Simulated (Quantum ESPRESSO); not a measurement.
## HfO2: electronic free energy of the static lattice less the lowest against volume, fitted and tested on a withheld row

System: HfO2, 1 Hf and 2 O in the cell, space group Fm-3m. From the study “HfO2 (Fm-3m): a volume series of phonon spectra”.

Method: DFT LDA, scalar-relativistic, plane waves, GBRV ultrasoft pseudopotentials (Quantum ESPRESSO 7.5). Settings shared by all rows: cutoff 45 Ry, 8×8×8 k-mesh, fixed occupations, SCF threshold 1.00e-12 Ry. Imaginary modes appear at V/V0 = 0.97, 0.985, 1, 1.015, 1.03 and 1.05, so too few stable volumes remain for a free-energy fit. The printed pressures lie 0.40 GPa below −dE/dV of the same runs on average, in a series that spans 22 GPa: energy and stress disagree, as they do when the basis is incomplete, so the pressures are not converged. The supercell is small, so only a few wavevectors are exact.

Each row is one run; the cell is scaled evenly and the fractional positions agree within 0.0002.

Results; the value marked ? is withheld (times on 8 MPI ranks of Arm Neoverse V1, shared host):

| volume (Å³/atom) | electronic free energy of the static lattice less the lowest (meV/atom) | time |
| --- | --- | --- |
| 10.039 | 9.73 | 3.2 s |
| 10.194 | 2.54 | 4 s |
| 10.35 | 0.00 | 3.7 s |
| 10.505 | 1.65 | 3.4 s |
| 10.66 | 7.17 | 3.5 s |
| 10.867 | ? | 3.8 s |

What electronic free energy of the static lattice less the lowest should the row at volume = 10.867 Å³/atom hold? Fit a suitable law to the other rows.

**Law.** Energy against volume follows the Birch–Murnaghan form, which is a polynomial in the Eulerian strain: second order (which fixes B′ at 4), a parabola in t = (V/10.505)^(−2/3) − 1. In symbols, E = c0 + c1 t + c2 t², with electronic free energy of the static lattice less the lowest in meV/atom.

**Fit.** Least squares on 5 rows gives c0 = 1.6299, c1 = -370.865 and c2 = 20645.9.

| volume (Å³/atom) | t | computed | fit | computed − fit |
| --- | --- | --- | --- | --- |
| 10.039 | 0.030711 | 9.73 | 9.713 | 0.017 |
| 10.194 | 0.020237 | 2.54 | 2.580 | -0.040 |
| 10.35 | 0.0099591 | 0.00 | -0.016 | 0.016 |
| 10.505 | 0 | 1.65 | 1.630 | 0.020 |
| 10.66 | -0.0097172 | 7.17 | 7.183 | -0.013 |

The slope vanishes at t = 0.008982, so the minimum lies at V = 10.505 × (1 + t)^(−3/2) = 10.37 Å³/atom. There B = V d²E/dV² = (4/9)(1 + t)² (d²E/dt²) / V = 289 GPa.

**Prediction.** At volume = 10.867 Å³/atom, t = -0.022333, so the law predicts 20.210 meV/atom. The computed value is 20.09 meV/atom, 0.120 below the prediction. The row lies beyond the fitted rows, so this is an extrapolation. The miss is 5.2 times the rms residual of the fit, 0.023.

[Hosts, paths, dates, database ids (printed as entryN), source tags and the programs' standing remarks are cut or masked in the printed files.]

[A step with changed settings may run another functional than the one named; its input shows which.]
